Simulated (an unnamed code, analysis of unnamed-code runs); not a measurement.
**MgB2C2 (Pnnm), Be_i hop between interstitial places: barriers by charge state**

The cell holds 61 atoms: 12 Mg, 24 B, 24 C and 1 Be. Its edges and angles: a = 8.529 Å, b = 8.529 Å, c = 8.298 Å, α = 90.0°, β = 90.0°, γ = 65.6°. It derives from MgB2C2 (space group Pnnm). Nearest the centre at fractional (0.770, 0.185, 0.333): Be61 at 1.13 Å, B32 at 1.52 Å, C38 at 1.64 Å, B30 at 1.81 Å, Mg23 at 2.25 Å, C13 at 2.33 Å, C15 at 2.45 Å, C33 at 2.47 Å.

| Property | Result |
| --- | --- |
| method | plane-wave PAW DFT, PBEsol; nudged elastic band between two relaxed defect structures (and 2 further levels or steps) |
| program | unnamed code and analysis of the unnamed code runs 0.2.0 |
| settings of one run | cutoff 420 eV, 1×1×1 k-mesh, hop length ideal 2.74791 Å, images 5, climbing True, optimiser quadratic models, initial path idpp, NEB f tol 0.04 eV/Å |
| cost | 2 runs, 38 min in all on 4 threads of Arm Neoverse N1, shared host (the runs of this entry) |
| notes | One k-point samples the zone, so gaps and level spacings can miss the band edges. The program’s warnings: symmetry auto disabled. |
| barrier at charge plus 2 | 1.24 eV |
| barrier at charge 0 | 0.79 eV |

The barrier is lowest at charge 0 (0.79 eV) and highest at +2 (1.24 eV). No image-charge correction is applied.

[Hosts, paths, dates, database ids (printed as entryN), source tags and the programs' standing remarks are cut or masked in the printed files.]
